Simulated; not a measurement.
# Charge state 0 of Lu_Sr-I_O in SrO (Fm-3m)

How does the lattice of SrO (Fm-3m) respond to Lu_Sr-I_O at charge 0, and which states lie at the filling edge? The model is a cell of 54 host atoms with 1 Sr and 1 O taken out and 1 Lu and 1 I put in.

Calculated with an electronic-structure code; plane-wave PAW DFT, r2SCAN; relaxation and single points of a defect supercell.

### 1. Starting point

The cell holds 54 atoms: 26 Sr, 26 O, 1 Lu and 1 I. Its edges and angles: a = 10.947 Å, b = 10.947 Å, c = 10.947 Å, α = 60.0°, β = 60.0°, γ = 60.0°. It derives from SrO (space group Fm-3m). Nearest the centre at fractional (0.417, 0.583, 0.583): Lu27 at 1.29 Å, I36 at 1.29 Å, O34 at 2.88 Å, O30 at 2.88 Å, Sr15 at 2.88 Å, Sr11 at 2.88 Å, O52 at 2.88 Å, O48 at 2.88 Å.

Structure file:

```xyz
54
Lattice="0.0000 7.7404 7.7404 7.7404 0.0000 7.7404 7.7404 7.7404 0.0000" Properties=species:S:1:pos:R:3 pbc="T T T"
Sr    2.5801    2.5801    2.5801
O     0.0000    0.0000    0.0000
Sr    5.1603    5.1603    2.5801
O     2.5801    2.5801    0.0000
Sr    7.7404    7.7404    2.5801
O     5.1603    5.1603    0.0000
Sr    5.1603    2.5801    5.1603
O     2.5801    0.0000    2.5801
Sr    7.7404    5.1603    5.1603
O     5.1603    2.5801    2.5801
Sr   10.3205    7.7404    5.1603
O     7.7404    5.1603    2.5801
Sr    7.7404    2.5801    7.7404
O     5.1603    0.0000    5.1603
Sr   10.3205    5.1603    7.7404
O     7.7404    2.5801    5.1603
Sr   12.9007    7.7404    7.7404
O    10.3205    5.1603    5.1603
Sr    2.5801    5.1603    5.1603
O     0.0000    2.5801    2.5801
Sr    5.1603    7.7404    5.1603
O     2.5801    5.1603    2.5801
Sr    7.7404   10.3205    5.1603
O     5.1603    7.7404    2.5801
Sr    5.1603    5.1603    7.7404
O     2.5801    2.5801    5.1603
Lu    7.7404    7.7404    7.7404
O     5.1603    5.1603    5.1603
Sr   10.3205   10.3205    7.7404
O     7.7404    7.7404    5.1603
Sr    7.7404    5.1603   10.3205
O     5.1603    2.5801    7.7404
Sr   10.3205    7.7404   10.3205
O     7.7404    5.1603    7.7404
Sr   12.9007   10.3205   10.3205
I    10.3205    7.7404    7.7404
Sr    2.5801    7.7404    7.7404
O     0.0000    5.1603    5.1603
Sr    5.1603   10.3205    7.7404
O     2.5801    7.7404    5.1603
Sr    7.7404   12.9007    7.7404
O     5.1603   10.3205    5.1603
Sr    5.1603    7.7404   10.3205
O     2.5801    5.1603    7.7404
Sr    7.7404   10.3205   10.3205
O     5.1603    7.7404    7.7404
Sr   10.3205   12.9007   10.3205
O     7.7404   10.3205    7.7404
Sr    7.7404    7.7404   12.9007
O     5.1603    5.1603   10.3205
Sr   10.3205   10.3205   12.9007
O     7.7404    7.7404   10.3205
Sr   12.9007   12.9007   12.9007
O    10.3205   10.3205   10.3205
```

Known beforehand: the electronic dielectric constant, 3.86, and the static one, 21.43, computed on the host (DFPT, PBEsol, on the r2SCAN cell), and a cell off the functional's own equilibrium shifts the ionic part.

The cell's shortest repeat is 10.9 Å.

### 2. Geometry, r2SCAN

Each atom starts 0.05 Å or so off its site in a random direction: a symmetric start keeps its symmetry, and would miss off-centre moves and Jahn–Teller distortions. Forces are taken at one point at (¼, ¼, ¼).

The input, q0.relax/input.yaml:

```yaml
crystal:
  lattice:
    - [0.0, 2.58013597, 2.58013597]
    - [2.58013597, 0.0, 2.58013597]
    - [2.58013597, 2.58013597, 0.0]
  atoms:
    - { symbol: Sr, position: [0.5, 0.5, 0.5] }
    - { symbol: O, position: [0.0, 0.0, 0.0] }
  supercell: [3, 3, 3]
  defects:
    - { substitution: { at: 26, symbol: Lu } }
    - { substitution: { at: 35, symbol: I } }
basis:
  ecutwfc: 500
  xc_grid: 2
hamiltonian:
  xc: r2scan
  pseudopotentials: { kind: paw, paw: { folder: soft_1 } }
kpoints:
  mp_grid: { grid: [1, 1, 1], shift: [0.25, 0.25, 0.25] }
scf:
  occupations: { method: fixed }
  max_iter: 60
output:
  forces: true
  charged_corrections:
    epsilon: 3.86
    static_epsilon: 21.43
    defect_position: [0.416667, 0.583333, 0.583333]
relax:
  f_tol: 0.02
  max_steps: 80
  random_displacement: { amplitude: 0.05, seed: 6293 }
checkpoint:
  write: "../q0.relax.run"
  compress: false
  write_wavefunctions: true
  write_every: 100000
```

The run is started by

```sh
$ dft run input.yaml --threads 4 --pin off --max-ram 15073MiB --backend cpu --events-out ev --progress --plain --runs-dir out
```

Numbers of over 12 decimals in the logs are rounded to 6 here.

What it wrote:

```text
[... repeated set-up lines and file paths are left out, and long positions are rounded to six places ...]
Engine: dft, aarch64-unknown-linux-gnu
Pseudopotentials: kind: paw
Pseudopotential: Sr, paw, valence charge 10, recommended cutoff 500 eV (meta_gga), soft_1/Sr.paw
Pseudopotential: O, paw, valence charge 6, recommended cutoff 500 eV (meta_gga), soft_1/O.paw
Pseudopotential: Lu, paw, valence charge 25, recommended cutoff 500 eV (meta_gga), soft_1/Lu.paw
Pseudopotential: I, paw, valence charge 17, recommended cutoff 500 eV (meta_gga), soft_1/I.paw
Functional definition: r2SCAN
  parameter k0 = 0.174
  parameter k1 = 0.065
  parameter a1 = 4.9479
  exchange = r2scan_x(k0 = k0, k1 = k1, a1 = a1)
  correlation = r2scan_c
Crystal: 54 atoms, lattice volume = 927.516 Å³
Basis set: ecut = 500 eV, 23505 PW (Γ), exchange–correlation on 160×160×160 points (8 copies of the dense FFT grid, shifted against one another)
Bands: 283, of which v1, the nominal top of the filled ones, is band 229 counted from 1 (228 counted from 0)
Symmetry: 1 space group operations
k-points: 1
Non-local potential: Sr, projectors of the file, l = 0: 3, l = 1: 2, l = 2: 2
Non-local potential: O, projectors of the file, l = 0: 2, l = 1: 2, l = 2: 1
Non-local potential: Lu, projectors of the file, l = 0: 3, l = 1: 2, l = 2: 2, l = 3: 3
Non-local potential: I, projectors of the file, l = 0: 2, l = 1: 2, l = 2: 2, l = 3: 1
PAW form: soft (Blöchl's): semilocal exchange-correlation on the pseudo side does not see the compensation charge
PAW frozen core: Sr, regenerated for the run's functional (the file was generated under x = pbe(κ = 0.804, μ = 0.219515), c = pbe(β = 0.066725))
PAW frozen core: O, regenerated for the run's functional (the file was generated under x = pbe(κ = 0.804, μ = 0.219515), c = pbe(β = 0.066725))
PAW frozen core: Lu, regenerated for the run's functional (the file was generated under x = pbe(κ = 0.804, μ = 0.219515), c = pbe(β = 0.066725))
PAW frozen core: I, regenerated for the run's functional (the file was generated under x = pbe(κ = 0.804, μ = 0.219515), c = pbe(β = 0.066725))
PAW one-centre angular grid: Sr, 302 points (default); XC on 160 Gauss nodes
PAW one-centre angular grid: O, 302 points (default); XC on 160 Gauss nodes
PAW one-centre angular grid: Lu, 974 points (default); XC on 160 Gauss nodes
PAW one-centre angular grid: I, 590 points (default); XC on 160 Gauss nodes
Initial density: superposition of atomic densities (chi_scale 0.1, normalization cell, long waves kept (reshape's long-wave potential 0.06 eV rms))
Initial wavefunctions: pseudopotential atomic-orbital guess
Functional: x = r2scan, c = r2scan; τ floored in thin density (d = 2e-4 eV/Å³)
SCF iter   1: F=—  HF=-129571.414149 eV  |F-HF|=—  |Δ(HF+E_count)|=         —  Δρ=8.02e-2  dr2=5.02e1  dr2_τ=2.24e0  ethr=3.10e-3  ⟨swp⟩=7.0  Hψ=1100  notcnv=0  defer=51
preconditioner: auto → Resta (q_TF=auto, 2.426 Å⁻¹)  ε∞=3.4  [insulator: Δε(μ)=0.065 eV  Ē_g=15.364 eV  n_scr=228 (ndim 8)  ℏωp=24.0 eV  f_vac=0.000  ε∞_Penn≈3.4]
SCF iter   2: F=—  HF=-129567.993022 eV  |F-HF|=—  |Δ(HF+E_count)|=    3.42e0  Δρ=3.15e-2  dr2=1.18e1  dr2_τ=1.64e0  ethr=3.10e-3  ⟨swp⟩=4.0  Hψ=712  notcnv=0  defer=52
SCF iter   3: F=—  HF=-129567.162392 eV  |F-HF|=—  |Δ(HF+E_count)|=   8.31e-1  Δρ=1.67e-2  dr2=2.95e0  dr2_τ=1.20e-1  ethr=2.57e-3  ⟨swp⟩=3.0  Hψ=399  notcnv=0  defer=52
SCF iter   4: F=—  HF=-129568.316814 eV  |F-HF|=—  |Δ(HF+E_count)|=    1.15e0  Δρ=9.87e-3  dr2=6.55e-1  dr2_τ=6.78e-2  ethr=6.44e-4  ⟨swp⟩=4.0  Hψ=602  notcnv=0  defer=52
SCF iter   5: F=—  HF=-129567.931212 eV  |F-HF|=—  |Δ(HF+E_count)|=   3.86e-1  Δρ=2.98e-3  dr2=7.22e-2  dr2_τ=4.74e-3  ethr=1.43e-4  ⟨swp⟩=5.0  Hψ=800  notcnv=0  defer=52
SCF iter   6: F=—  HF=-129567.947438 eV  |F-HF|=—  |Δ(HF+E_count)|=   1.62e-2  Δρ=1.58e-3  dr2=3.39e-2  dr2_τ=1.56e-3  ethr=1.58e-5  ⟨swp⟩=4.0  Hψ=541  notcnv=0  defer=52
SCF iter   7: F=—  HF=-129567.946868 eV  |F-HF|=—  |Δ(HF+E_count)|=   5.70e-4  Δρ=6.17e-4  dr2=3.83e-3  dr2_τ=3.57e-4  ethr=7.39e-6  ⟨swp⟩=3.0  Hψ=332  notcnv=0  defer=52
SCF iter   8: F=—  HF=-129567.949077 eV  |F-HF|=—  |Δ(HF+E_count)|=   2.21e-3  Δρ=2.05e-4  dr2=3.20e-4  dr2_τ=2.77e-5  ethr=8.37e-7  ⟨swp⟩=2.0  Hψ=469  notcnv=0  defer=52
SCF iter   9: F=—  HF=-129567.949302 eV  |F-HF|=—  |Δ(HF+E_count)|=   2.25e-4  Δρ=1.39e-4  dr2=1.45e-4  dr2_τ=1.72e-5  ethr=6.98e-8  ⟨swp⟩=3.0  Hψ=468  notcnv=0  defer=52
SCF iter  10: F=—  HF=-129567.949288 eV  |F-HF|=—  |Δ(HF+E_count)|=   1.35e-5  Δρ=4.34e-5  dr2=2.44e-5  dr2_τ=1.16e-6  ethr=3.16e-8  ⟨swp⟩=2.0  Hψ=467  notcnv=0  defer=52
SCF iter  11: F=-129567.949287 eV  HF=-129567.949287 eV  |F-HF|=2.72e-7  |Δ(HF+E_count)|=   9.83e-7  Δρ=9.68e-6  dr2=9.77e-7  dr2_τ=8.07e-8  ethr=2.18e-9  ⟨swp⟩=6.0  Hψ=1204  notcnv=0
SCF 1 converged in 11 iterations: F = -129567.949287 eV  dr2 = 9.77e-7
  greatest PAW one-centre occupation: 0.999 electrons in one spin orbital (limit 2), on the I atom at site 35 (counted from 0), in its partial waves of l = 2
relax step   1: F+E_penalty+E_count = -129567.94928717 eV  Δ(F+E_penalty+E_count) = +0.000e0 eV  max|allowed force component| = 7.529e0 eV/Å  Δτ_max = 0.0000 Å  (11 SCF iters, dr2 threshold 1.00e-5 eV, accepted)
[... the SCF cycles and remarks between the steps are left out from here to the last step ...]
relax step   2: F+E_penalty+E_count = -129572.09944971 eV  Δ(F+E_penalty+E_count) = -4.150e0 eV  max|allowed force component| = 2.444e0 eV/Å  Δτ_max = 0.1950 Å  (7 SCF iters, dr2 threshold 1.00e-4 eV, accepted)
relax step   3: F+E_penalty+E_count = -129573.66316090 eV  Δ(F+E_penalty+E_count) = -1.564e0 eV  max|allowed force component| = 7.491e-1 eV/Å  Δτ_max = 0.1827 Å  (8 SCF iters, dr2 threshold 1.00e-4 eV, accepted)
relax step   4: F+E_penalty+E_count = -129573.90348867 eV  Δ(F+E_penalty+E_count) = -2.403e-1 eV  max|allowed force component| = 3.199e-1 eV/Å  Δτ_max = 0.0873 Å  (6 SCF iters, dr2 threshold 5.27e-5 eV, accepted)
relax step   5: F+E_penalty+E_count = -129573.97352628 eV  Δ(F+E_penalty+E_count) = -7.004e-2 eV  max|allowed force component| = 2.254e-1 eV/Å  Δτ_max = 0.0408 Å  (7 SCF iters, dr2 threshold 9.61e-6 eV, accepted)
relax step   6: F+E_penalty+E_count = -129573.95493936 eV  Δ(F+E_penalty+E_count) = +1.859e-2 eV  max|allowed force component| = 3.107e-1 eV/Å  Δτ_max = 0.0601 Å  (7 SCF iters, dr2 threshold 9.27e-6 eV, rejected (line search))
relax step   7: F+E_penalty+E_count = -129574.00567980 eV  Δ(F+E_penalty+E_count) = -3.215e-2 eV  max|allowed force component| = 4.813e-2 eV/Å  Δτ_max = 0.0275 Å  (9 SCF iters, accepted)
relax step   8: F+E_penalty+E_count = -129574.00461532 eV  Δ(F+E_penalty+E_count) = +1.064e-3 eV  max|allowed force component| = 2.073e-1 eV/Å  Δτ_max = 0.0218 Å  (8 SCF iters, rejected (line search))
relax step   9: F+E_penalty+E_count = -129574.00984389 eV  Δ(F+E_penalty+E_count) = -4.164e-3 eV  max|allowed force component| = 2.450e-2 eV/Å  Δτ_max = 0.0106 Å  (7 SCF iters, accepted)
relax step  10: F+E_penalty+E_count = -129574.01096686 eV  Δ(F+E_penalty+E_count) = -1.123e-3 eV  max|allowed force component| = 2.742e-2 eV/Å  Δτ_max = 0.0110 Å  (8 SCF iters, accepted)
relax step  11: F+E_penalty+E_count = -129574.00492460 eV  Δ(F+E_penalty+E_count) = +6.042e-3 eV  max|allowed force component| = 1.280e-1 eV/Å  Δτ_max = 0.0194 Å  (8 SCF iters, rejected (line search))
SCF iter   1: F=—  HF=-129573.997343 eV  |F-HF|=—  |Δ(HF+E_count)|=         —  Δρ=1.04e-3  dr2=9.30e-3  dr2_τ=7.62e-2  ethr=2.03e-5  ⟨swp⟩=7.0  Hψ=692  notcnv=0  defer=52
SCF iter   2: F=—  HF=-129574.010071 eV  |F-HF|=—  |Δ(HF+E_count)|=   1.27e-2  Δρ=4.34e-4  dr2=1.28e-3  dr2_τ=1.55e-4  ethr=2.03e-6  ⟨swp⟩=2.0  Hψ=537  notcnv=0  defer=52
SCF iter   3: F=—  HF=-129574.009852 eV  |F-HF|=—  |Δ(HF+E_count)|=   2.19e-4  Δρ=1.96e-4  dr2=2.58e-4  dr2_τ=3.46e-5  ethr=2.79e-7  ⟨swp⟩=2.0  Hψ=469  notcnv=0  defer=52
SCF iter   4: F=—  HF=-129574.009861 eV  |F-HF|=—  |Δ(HF+E_count)|=   8.86e-6  Δρ=8.37e-5  dr2=3.87e-5  dr2_τ=3.74e-6  ethr=5.63e-8  ⟨swp⟩=2.0  Hψ=467  notcnv=0  defer=52
SCF iter   5: F=—  HF=-129574.011659 eV  |F-HF|=—  |Δ(HF+E_count)|=   1.80e-3  Δρ=2.42e-5  dr2=4.96e-6  dr2_τ=4.86e-7  ethr=8.45e-9  ⟨swp⟩=2.0  Hψ=467  notcnv=0  defer=52
SCF iter   6: F=—  HF=-129574.011655 eV  |F-HF|=—  |Δ(HF+E_count)|=   4.10e-6  Δρ=1.01e-5  dr2=8.62e-7  dr2_τ=6.92e-8  ethr=1.08e-9  ⟨swp⟩=3.0  Hψ=553  notcnv=0  defer=52
SCF iter   7: F=—  HF=-129574.011655 eV  |F-HF|=—  |Δ(HF+E_count)|=   1.13e-7  Δρ=4.92e-6  dr2=1.86e-7  dr2_τ=1.67e-8  ethr=1.88e-10  ⟨swp⟩=2.0  Hψ=467  notcnv=0  defer=52
SCF iter   8: F=-129574.011655 eV  HF=-129574.011655 eV  |F-HF|=2.06e-8  |Δ(HF+E_count)|=   8.96e-8  Δρ=2.21e-6  dr2=3.68e-8  dr2_τ=4.61e-9  ethr=2.18e-11  ⟨swp⟩=6.0  Hψ=1172  notcnv=0
SCF 12 converged in 8 iterations: F = -129574.011655 eV  dr2 = 3.68e-8
relax step  12: F+E_penalty+E_count = -129574.01165478 eV  Δ(F+E_penalty+E_count) = -6.879e-4 eV  max|allowed force component| = 9.108e-3 eV/Å  Δτ_max = 0.0040 Å  (8 SCF iters, accepted)
NSCF: frozen V_eff on 1 k-points
the band table was solved once a step of the walk had ended and its energy, with any forces and stress, was formed, with the checks that follow a solve (1471 applications of the Hamiltonian). They found nothing against the state; [...]
iter 1 solved again at ethr=8.06e-12 eV; its pass at ethr=3.10e-3 eV (dr2=3.69e-8 eV) is discarded
SCF iter   1: F=—  HF=-129574.011655 eV  |F-HF|=—  |Δ(HF+E_count)|=         —  Δρ=2.21e-6  dr2=3.67e-8  dr2_τ=4.61e-9  ethr=8.06e-12  ⟨swp⟩=2.0  Hψ=822  notcnv=0
SCF iter   2: F=-129574.011655 eV  HF=-129574.011655 eV  |F-HF|=6.69e-10  |Δ(HF+E_count)|=   1.32e-9  Δρ=8.15e-7  dr2=5.36e-9  dr2_τ=1.24e-9  ethr=8.02e-12  ⟨swp⟩=5.0  Hψ=950  notcnv=0
SCF 13 converged in 2 iterations: F = -129574.011655 eV  dr2 = 5.36e-9
NSCF: frozen V_eff on 1 k-points
the band table was solved once a step of the walk had ended and its energy, with any forces and stress, was formed, with the checks that follow a solve (996 applications of the Hamiltonian). They found nothing against the state; [...]
SCF converged after 2 iterations
Free energy (F): -129574.011655 eV
Harris-Foulkes:  -129574.011655 eV  (|F-HF|=6.69e-10)
Internal energy: -129574.011655 eV  (E = F + TS)
E sigma→0 (E₀):  -129574.011655 eV
Fermi energy:    12.059220 eV
--- Per-component energies (eV) ---
  E_band       = -2094.418976
  E_kinetic    = 11151.076677
  E_local      = -34145.040619  (includes V_loc(G=0)·N_el)
  E_nonlocal   = 8177.506257
  E_hartree    = 11111.107415
  E_xc         = -6505.292689
  E_vxc        = -7586.357621  (∫ρ·V_xc dr)
  E_paw        = -87019.275852  (= ΣΔE_a)
  E_vpaw       = -2346.952458  (= ΣTr[D̂ρ^β])
  E_aug_tail   = 0.006244  (compensation charges beyond the density's cutoff)
  E_vtau       = 433.128613  (kinetic-family band-sum trace: ∫τ·v_τ [+ j·A + Jᵃ·Aᵃ] dr)
  E_ewald      = -32340.217873
  E_core_change = -3.881215  (= ΣΔE_core)
  E_smearing   = -0.000000  (= −TS)
  E_closure    = 0.000000  (closes the sum)
  Σ components = -129574.011655   (vs F -129574.011655, Δ=0.00e0)
--- Forces (eV/Å), atoms counted from 1 ---
  atom   1  Sr    -0.00314666    -0.00005493     0.00063739
  atom   2  O      0.00298265    -0.00378446     0.00163899
  [... 8 atoms left out ...]
  atom  11  Sr     0.00514087    -0.00500229     0.00122819
  [... 3 atoms left out ...]
  atom  15  Sr     0.00224490    -0.00364374     0.00229346
  [... 11 atoms left out ...]
  atom  27  Lu     0.00293994     0.00838599     0.00120534
  [... 1 atom left out ...]
  atom  29  Sr     0.00169332     0.00398428     0.00405322
  atom  30  O      0.00149311     0.00054323     0.00094275
  [... 2 atoms left out ...]
  atom  33  Sr     0.00115949    -0.00078770     0.00227001
  atom  34  O      0.00188063    -0.00220854     0.00117608
  [... 1 atom left out ...]
  atom  36  I      0.00524100     0.00100102     0.00038903
  [... 11 atoms left out ...]
  atom  48  O      0.00313733    -0.00225075    -0.00168625
  [... 3 atoms left out ...]
  atom  52  O     -0.00174956    -0.00089809     0.00238324
  [... 2 atoms left out ...]
  max |Σ_I F_I| component: 1.02e-2 eV/Å
--- Band table (eV) ---
  k-point 0: bands = ["-46.8933", "-37.2716", "-37.2599", "-37.2451", [... 275 left out ...] "15.8894", "15.9638", "16.0599", "16.1502"]
--- Relaxed structure (12 steps of the walk, 9 accepted, 0 SCFs on fresh bases) ---
  F+E_penalty+E_count = -129574.01165478 eV   max|allowed force component| = 9.108e-3 eV/Å
  atoms:
    - { symbol: Sr, position: [0.168270, 0.166951, 0.166540] }
    - { symbol: O, position: [-0.005241, 0.005255, 0.005473] }
    [... 8 atoms left out ...]
    - { symbol: Sr, position: [0.145357, 0.480090, 0.856255] }
    [... 3 atoms left out ...]
    - { symbol: Sr, position: [0.144973, 0.856383, 0.480357] }
    [... 11 atoms left out ...]
    - { symbol: Lu, position: [0.519849, 0.480333, 0.479857] }
    [... 1 atom left out ...]
    - { symbol: Sr, position: [0.517658, 0.479639, 0.856762] }
    - { symbol: O, position: [0.353039, 0.347015, 0.645045] }
    [... 2 atoms left out ...]
    - { symbol: Sr, position: [0.517946, 0.856683, 0.479487] }
    - { symbol: O, position: [0.353002, 0.645255, 0.346874] }
    [... 1 atom left out ...]
    - { symbol: I, position: [0.337432, 0.662744, 0.662542] }
    [... 11 atoms left out ...]
    - { symbol: O, position: [0.654588, 0.346697, 0.645337] }
    [... 3 atoms left out ...]
    - { symbol: O, position: [0.654217, 0.645513, 0.346826] }
    [... 2 atoms left out ...]
```

Run time: 4 min. Hardware: 4 threads of Arm Neoverse V2, shared host; peak memory 2.4 GiB.

Step by step:

| step | energy less that of the first step (eV) | largest force component (eV/Å) |
| --- | --- | --- |
| 1 | 0.0000 | 7.5294 |
| 2 | -4.1502 | 2.4443 |
| 3 | -5.7139 | 0.7491 |
| 4 | -5.9542 | 0.3199 |
| 5 | -6.0242 | 0.2254 |
| 6 | -6.0057 | 0.3107 |
| 7 | -6.0564 | 0.0481 |
| 8 | -6.0553 | 0.2073 |
| 9 | -6.0606 | 0.0245 |
| 10 | -6.0617 | 0.0274 |
| 11 | -6.0556 | 0.1280 |
| 12 | -6.0624 | 0.0091 |

Relaxation steps 6, 8, 11 were tried and not accepted.

The atoms that moved most (Å, from the sites as typed, ahead of the random displacement, the mean shift of all atoms taken out):

| atom | dx | dy | dz | length |
| --- | --- | --- | --- | --- |
| Sr11 | 0.022 | 0.013 | -0.320 | 0.321 |
| Sr29 | 0.022 | 0.319 | -0.022 | 0.320 |
| Sr15 | 0.025 | -0.319 | 0.010 | 0.320 |
| Sr33 | 0.020 | -0.019 | 0.319 | 0.320 |
| Lu27 | -0.310 | -0.001 | 0.001 | 0.310 |
| Sr17 | 0.284 | -0.004 | 0.001 | 0.284 |
| O52 | -0.061 | 0.009 | -0.261 | 0.268 |
| O34 | -0.063 | 0.258 | -0.014 | 0.266 |

The largest force component ends at 0.0091 eV/Å, within the tolerance of 0.02 eV/Å. The energy fell by 6.06 eV, counted from the randomly displaced start.

The atoms nearest to the centre after the run:

| atom | distance (Å) |
| --- | --- |
| I36 | 1.228 |
| Lu27 | 1.598 |
| O52 | 2.684 |
| O48 | 2.686 |
| O30 | 2.686 |
| O34 | 2.687 |
| Sr29 | 3.182 |
| Sr11 | 3.183 |
| Sr33 | 3.183 |
| Sr15 | 3.185 |

[end of part 1 of 2]

[Logs are printed without paths, hosts, clocks, repeated set-up lines and the standing remarks that a program may print on its own settings, such as how far it seeks lower states.]

[Hosts, paths, dates, database ids (printed as entryN), source tags and the programs' standing remarks are cut or masked in the printed files.]

[A defect's name tells the site on which it was built; relaxed atoms can leave that site.]

[For some hosts the program warned that the k-mesh of the response run may be too coarse for force constants and the static dielectric constant; such warnings are not shown here.]
